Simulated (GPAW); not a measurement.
Two runs on HgS (Cinnabar).

```
Hg S
1.0
     4.14500    0.00000    0.00000
    -2.07250    3.58968    0.00000
     0.00000    0.00000    9.49600
Hg S
3 3
Cartesian
  2.9836 0.0000 6.3307
  -1.4918 2.5838 3.1653
  0.5807 1.0058 0.0000
  2.0265 0.0000 1.5827
  -1.0132 1.7550 7.9133
  1.0593 1.8347 4.7480
```

The cell and positions come from the Crystallography Open Database and are kept as given unless a step says otherwise. Spin-orbit coupling is left out unless a run names it.

The first (GPAW, G0W0 on PBE, PAW, 3×3×2 mesh, 149 bands, screening to 60 eV, Godby-Needs plasmon pole) moved the gap on the mesh from 1.47 eV to 2.32 eV.

**Question.** What gap does the second give (GPAW, one-shot PBE0 on PBE, PAW, 3×3×2 mesh, static)?

2.97 eV, that is +0.65 eV from the first. A hybrid holds a fixed share of exchange, and no screening is computed.

The 3×3×2 mesh is coarse for this cell, which bears on the long-range parts of exchange and screening.

Wall times in the study that this comes from, which may hold more runs than are used here (GPAW, HgS, 6 atoms, cutoff 450 eV), all on 4 MPI ranks of Intel Xeon Platinum 8375C at 2.90GHz (Ice Lake), shared host:

| run | level | k-mesh | bands | screening cutoff | frequencies | wall time |
| --- | --- | --- | --- | --- | --- | --- |
| SCF | PBE | 6×6×4 | – | – | – | 35 s |
| states at fixed density | PBE | 3×3×2 | 330 | – | – | 45 s |
| G0W0 | PBE | 3×3×2 | 149 | 60 eV | plasmon pole | 45 s |
| hybrid levels | PBE0 on PBE | 3×3×2 | – | – | – | 4.7 s |

Each time is that of one step. Some steps read the files of earlier runs, which need not all be listed here.

[Paths, hosts, dates, memory and timing lines, banners, echoed tables and standing remarks are left out of the program output.]

[Logs are printed without paths, hosts, clocks, repeated set-up lines and the standing remarks that a program may print on its own settings, such as how far it seeks lower states.]

[Runs of the session that timed out or met a known fault of the program may be left out.]

[Hosts, paths, dates, database ids (printed as entryN), source tags and the programs' standing remarks are cut or masked in the printed files.]
